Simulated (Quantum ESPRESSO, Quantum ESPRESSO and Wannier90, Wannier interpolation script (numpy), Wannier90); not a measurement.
# Ir: spin Hall conductivity from Wannier functions

Wanted: a Wannier model of Ir with spin–orbit coupling and its spin Hall conductivity.

Calculated with Quantum ESPRESSO and Wannier90; PBE, plane waves, spinors with spin–orbit coupling; Wannier interpolation.

This is a report of a sequence of runs, with most program output left out.

The database entry behind the starting cell differs from later determinations by our own check (0.1 to 0.3 % short, probably kX units), so it need not match the best structure at ambient conditions.

### 1. The starting structure

The structure is cubic, space group Fm-3m (No. 225). Conventional cell: a = 3.831 Å, b = 3.831 Å, c = 3.831 Å, α = 90.00°, β = 90.00°, γ = 90.00°. Nearest to Ir lie 12 Ir at 2.71 Å.

The cell is taken from the Crystallography Open Database. 

### 2. The state with spin–orbit coupling

A spin Hall current needs spin–orbit coupling here, so the states are spinors from the start. The run fixes the density and the energy scale for the windows of the Wannier step.

File scf.in:

```
&control
  calculation = 'scf', prefix = 'w', outdir = './tmp', pseudo_dir = './pseudo'
/
&system
  ibrav = 0, nat = 1, ntyp = 1
  ecutwfc = 58
  occupations = 'smearing', smearing = 'fd', degauss = 0.003675
  nbnd = 29
  noncolin = .true., lspinorb = .true.
/
&electrons
  conv_thr = 1e-09, mixing_beta = 0.4, mixing_mode = 'plain', electron_maxstep = 100
/
CELL_PARAMETERS angstrom
 0.00000000 1.91560000 1.91560000
 1.91560000 0.00000000 1.91560000
 1.91560000 1.91560000 0.00000000
ATOMIC_SPECIES
 Ir 1.0 Ir.upf
ATOMIC_POSITIONS crystal
 Ir 0.00000000 0.00000000 0.00000000
K_POINTS automatic
 9 9 9 0 0 0
```

Command:

```console
$ OMP_NUM_THREADS=1 mpirun -n 4 pw.x -nk 4 -in scf.in > scf.out
```

The job ended after 4.5 s (4 MPI ranks of Intel Xeon Platinum 8488C (Sapphire Rapids), shared host; 17 s of CPU time).

Numbers from this step:

* Fermi energy: 26.15 eV

The run, held to time reversal, converged; its Fermi energy lies at 26.15 eV on this program's zero.

### 3. States along a path

A path that lies mostly off the mesh serves as the test of the interpolation.

File bands.in:

```
&control
  calculation = 'bands', prefix = 'w', outdir = './tmp', pseudo_dir = './pseudo', verbosity = 'low'
/
&system
  ibrav = 0, nat = 1, ntyp = 1
  ecutwfc = 58
  occupations = 'smearing', smearing = 'fd', degauss = 0.003675
  nbnd = 29
  noncolin = .true., lspinorb = .true.
/
&electrons
  conv_thr = 1e-09, mixing_beta = 0.4, mixing_mode = 'plain', electron_maxstep = 100, diago_full_acc = .true.
/
CELL_PARAMETERS angstrom
 0.00000000 1.91560000 1.91560000
 1.91560000 0.00000000 1.91560000
 1.91560000 1.91560000 0.00000000
ATOMIC_SPECIES
 Ir 1.0 Ir.upf
ATOMIC_POSITIONS crystal
 Ir 0.00000000 0.00000000 0.00000000
K_POINTS crystal_b
6
 0.00000000 0.00000000 0.00000000 10
 0.50000000 0.00000000 0.50000000 10
 0.62500000 0.25000000 0.62500000 10
 0.37500000 0.37500000 0.75000000 10
 0.00000000 0.00000000 0.00000000 10
 0.50000000 0.50000000 0.50000000 10
```

Command:

```console
$ OMP_NUM_THREADS=1 mpirun -n 4 pw.x -nk 4 -in bands.in > bands.out
```

Wall time 5.7 s (4 MPI ranks).

### 4. Non-self-consistent run

This interface needs every point of a uniform mesh, without symmetry, and many empty states for the outer window.

File nscf.in:

```
&control
  calculation = 'nscf', prefix = 'w', outdir = './tmp', pseudo_dir = './pseudo', verbosity = 'low'
/
&system
  ibrav = 0, nat = 1, ntyp = 1
  ecutwfc = 58
  occupations = 'smearing', smearing = 'fd', degauss = 0.003675
  nbnd = 46
  noncolin = .true., lspinorb = .true.
  nosym = .true., noinv = .true.
/
&electrons
  conv_thr = 1e-09, mixing_beta = 0.4, mixing_mode = 'plain', electron_maxstep = 100, diago_full_acc = .true.
/
CELL_PARAMETERS angstrom
 0.00000000 1.91560000 1.91560000
 1.91560000 0.00000000 1.91560000
 1.91560000 1.91560000 0.00000000
ATOMIC_SPECIES
 Ir 1.0 Ir.upf
ATOMIC_POSITIONS crystal
 Ir 0.00000000 0.00000000 0.00000000
K_POINTS crystal
216
 0.0000000000 0.0000000000 0.0000000000 0.00462963
 0.0000000000 0.0000000000 0.1666666667 0.00462963
 0.0000000000 0.0000000000 0.3333333333 0.00462963
 ... (the rest of the uniform mesh)
```

Command:

```console
$ OMP_NUM_THREADS=1 mpirun -n 4 pw.x -nk 4 -in nscf.in > nscf.out
```

Wall time 36 s (4 MPI ranks); 2.4 min of CPU time.

### 5. Overlaps, projections and spin matrices

Overlaps between neighbouring points give spreads and the position operator; the spin matrices serve the spin current.

File pw2wan.in:

```
&inputpp
  outdir = './tmp', prefix = 'w', seedname = 'w'
  write_mmn = .true., write_amn = .true., write_spn = .true., spn_formatted = .true.
/
```

Command:

```console
$ OMP_NUM_THREADS=1 mpirun -n 4 pw2wannier90.x -in pw2wan.in > pw2wannier90.out
```

It took 12 s on 4 MPI ranks; 47 s of CPU time.

### 6. Subspace and localisation

Wannier90 first disentangles the subspace, then fixes the gauge.

File w.win:

```
num_wann = 18
num_bands = 38
exclude_bands = 1-8
dis_win_max = 69.41
dis_froz_max = 29.15
dis_num_iter = 200
dis_conv_tol = 1e-7
dis_mix_ratio = 0.8
num_iter = 200
conv_tol = 1e-6
conv_window = 4
num_print_cycles = 50
guiding_centres = true
spinors = true
spn_formatted = true
write_u_matrices = true
begin projections
f=0.000000,0.000000,0.000000:s;p;d
end projections
begin unit_cell_cart
ang
 0.00000000 1.91560000 1.91560000
 1.91560000 0.00000000 1.91560000
 1.91560000 1.91560000 0.00000000
end unit_cell_cart
begin atoms_frac
Ir 0.00000000 0.00000000 0.00000000
end atoms_frac
mp_grid = 6 6 6
begin kpoints
 0.0000000000 0.0000000000 0.0000000000
 0.0000000000 0.0000000000 0.1666666667
 0.0000000000 0.0000000000 0.3333333333
 ... (the rest of the uniform mesh)
end kpoints
```

Command:

```console
$ OMP_NUM_THREADS=1 mpirun -n 4 wannier90.x w > wannier90.out
```

This step gave:

```
gauge-invariant spread : 14.66 Å²
diagonal spread        : 0.001653 Å²
off-diagonal spread    : 9.066 Å²
total spread           : 23.73 Å²
```

### 7. Check of the interpolation

Before any sum the model is held against the path.

File w.win:

```
(the same file with)
geninterp = true
```

Command:

```console
$ OMP_NUM_THREADS=1 postw90.x w > geninterp.out
```

Wannier model against the run's bands. Electronic bands along the path, in eV, zero at the Fermi level; # counts the bands kept:

```tsv
point	#3	#4	#5	#6	#7	#8	#9	#10
Γ	-4.28	-4.28	-3.45	-3.45	-1.06	-1.06	-1.06	-1.06
halfway	-3.41	-3.41	-1.88	-1.88	-1.68	-1.68	-0.10	-0.10
X	0.74	0.74	1.19	1.19	1.40	1.40	2.08	2.08
halfway	-1.10	-1.10	0.28	0.28	1.42	1.42	4.60	4.60
U	-3.02	-3.02	-0.90	-0.90	0.72	0.72	6.29	6.29
halfway	-4.67	-4.67	-1.72	-1.72	0.91	0.91	6.86	6.86
K	-3.02	-3.02	-0.90	-0.90	0.72	0.72	6.29	6.29
halfway	-4.04	-4.04	-2.48	-2.48	-2.15	-2.15	0.94	0.94
Γ	-4.28	-4.28	-3.45	-3.45	-1.06	-1.06	-1.06	-1.06
halfway	-4.03	-4.03	-3.00	-3.00	-1.20	-1.20	-0.64	-0.64
L	-3.63	-3.63	-0.94	-0.94	0.67	0.67	1.26	1.26
```

The same for DFT:

```tsv
point	#3	#4	#5	#6	#7	#8	#9	#10
Γ	-4.28	-4.28	-3.45	-3.45	-1.06	-1.06	-1.06	-1.06
X	0.74	0.74	1.19	1.19	1.40	1.40	2.08	2.08
U	-3.05	-3.05	-0.89	-0.89	0.72	0.72	6.21	6.21
K	-3.05	-3.05	-0.89	-0.89	0.72	0.72	6.21	6.21
Γ	-4.28	-4.28	-3.45	-3.45	-1.06	-1.06	-1.06	-1.06
L	-3.63	-3.63	-0.94	-0.94	0.67	0.67	1.26	1.26
```

Read from the output:

```
miss along the path near the Fermi energy, r.m.s.  : 0.0084 eV
miss along the path near the Fermi energy, largest : 0.0632 eV
```

### 8. Interpolation on dense meshes

Now the model is summed over the zone. Several meshes show the convergence; the finer ones use the symmetry of the state to skip equivalent points.

A script takes Wannier90's subspace and gauge as they are, with no iterations of its own, and reads the exact spin matrices. Pairs of states closer than 0.02 eV are damped in the spin and orbital sums (the key broadening serves the optics alone). Meshes are rounded to multiples of the Wannier mesh, and the results are averaged over the point group, which imposes its zeros and equalities. 

File berry.in:

```
seed = w
model = wannier90
reduce_mesh = true
fermi_energy = 26.14858
temperature = 300
threads = 4
electrons = 9
meshes = 42 42 42  96 96 96  144 144 144
outer_window = 14.75 69.41
frozen_window = 14.75 29.15
broadening = 0.05
```

Command:

```console
$ python berry.py berry.in
```

Wall time 35 s (4 threads); peak memory 0.25 GiB; 2.2 min of CPU time.

Counting electrons on the dense mesh moves the Fermi energy by +37 meV from the typed one; the mesh and smearing of the self-consistent run and the miss of the model all enter. All sums of the script use the moved value.

The model follows the run's bands within 1.5 eV of the Fermi energy to 8.4 meV r.m.s. and 63 meV at worst, inside the 50 and 400 meV that were set as limits.

On the meshes from coarse to fine the spin Hall component z:xy at 300 K reads 290, 289 and 292 (hbar/e) S/cm. The last step changes it by under 1 %, so at the Fermi energy the sum has settled for this model.

T = 300 K, mesh [144, 144, 144]. The spin Hall conductivity, z:xy = x:yz = y:zx by shift of the Fermi energy, zero at the neutral filling:

```tsv
shift of the Fermi energy (eV)	spin Hall conductivity, z:xy = x:yz = y:zx ((hbar/e) S/cm)
-1.50	-519
-1.40	-590
-1.30	-650
-1.20	-706
-1.10	-623
-1.00	-468
-0.90	-390
-0.80	-327
-0.65	-238
-0.55	-176
-0.45	-109
-0.35	-36.1
-0.25	44.5
-0.15	134
-0.05	236
0.00	292
0.05	350
0.15	481
0.25	624
0.35	765
0.45	909
0.55	1062
0.65	1262
0.80	1722
0.90	1932
1.00	1973
1.10	1936
1.20	1847
1.30	1725
1.40	1589
1.50	1476
```

### 9. Spin Hall conductivity by postw90

postw90 gives one component by its own formula, as a check of size and sign.

File w.win:

```
(the same file with)
berry = true
berry_task = shc
shc_method = qiao
berry_kmesh = 30 30 30
shc_alpha = 1
shc_beta = 2
shc_gamma = 3
kubo_adpt_smr = false
kubo_smr_fixed_en_width = 0.02
fermi_energy_min = 25.1486
fermi_energy_max = 27.1486
fermi_energy_step = 0.1
```

Command:

```console
$ OMP_NUM_THREADS=1 mpirun -n 4 postw90.x w > shc.out
```

T = 0 K, mesh [30, 30, 30]. Spin Hall conductivity, z:xy against shift of the Fermi energy, zero at the Fermi energy typed for the model:

```tsv
shift of the Fermi energy (eV)	spin Hall conductivity, z:xy ((hbar/e) S/cm)
-1.000	-513
-0.900	-326
-0.800	-310
-0.700	-276
-0.600	-274
-0.500	-244
-0.400	-38.4
-0.300	38
-0.200	44.5
-0.100	140
0.000	181
0.100	300
0.200	535
0.300	591
0.400	728
0.500	817
0.600	1146
0.700	1386
0.800	1499
0.900	1816
1.000	1976
```

The scan is centred on the Fermi energy typed for the model. At zero temperature and on this coarse mesh it is a rough check: at zero shift it gives 181, and the dense sum at 300 K gave 292 for this component, at a Fermi energy moved by +37 meV.

### 10. A check by hand

The volume an atom is 14.06 Å³, and its cube root, d = 2.41 Å, serves as a length scale. One conductance quantum over that length gives (e²/h)/d = 3.874×10⁻⁵ S / 2.41×10⁻⁸ cm = 1607 S/cm. The computed 292 (ħ/e) × S/cm is 0.18 of that. For a sample with a resistivity of 50 μΩ cm (σ = 2×10⁴ S/cm, a value assumed for the example) the spin Hall angle, θ = (2e/ħ) σ_s/σ, would be 2 × 292/20000 = 2.9 %; authors who leave out the factor 2 quote half of that.

### 11. Summary of results

| Quantity | Value |
| --- | --- |
| spin Hall conductivity z:xy (spin:current,field) at 300 K | 292 (hbar/e) S/cm |
| Wannier functions | 18, miss along the path 8.4 meV r.m.s. near the Fermi energy |

**Reading.** The spin Hall conductivity z:xy is 292 (hbar/e) S/cm. Along the transition series the intrinsic spin Hall conductivity tends to be negative up to about seven s and d electrons an atom and positive beyond, following the sign of L·S. This crystal has 9, and its sign follows the trend. Only the intrinsic part is computed; wherever there are carriers, scattering adds side-jump and skew parts of either sign.

[Logs and program files are shortened in this print: banners, set-up blocks, solver, clock and traceback lines can be left out without a mark of their own.]

[Logs are printed without paths, hosts, clocks, repeated set-up lines and the standing remarks that a program may print on its own settings, such as how far it seeks lower states.]

[Hosts, paths, dates, database ids (printed as entryN), source tags and the programs' standing remarks are cut or masked in the printed files.]

[Where a cell is said to come from a database of computed structures, the database is the Materials Project.]

[Lattice constants of own cells that a recipe calls measured were typed without a cited source.]

[This study's Quantum ESPRESSO runs used version 7.5.]
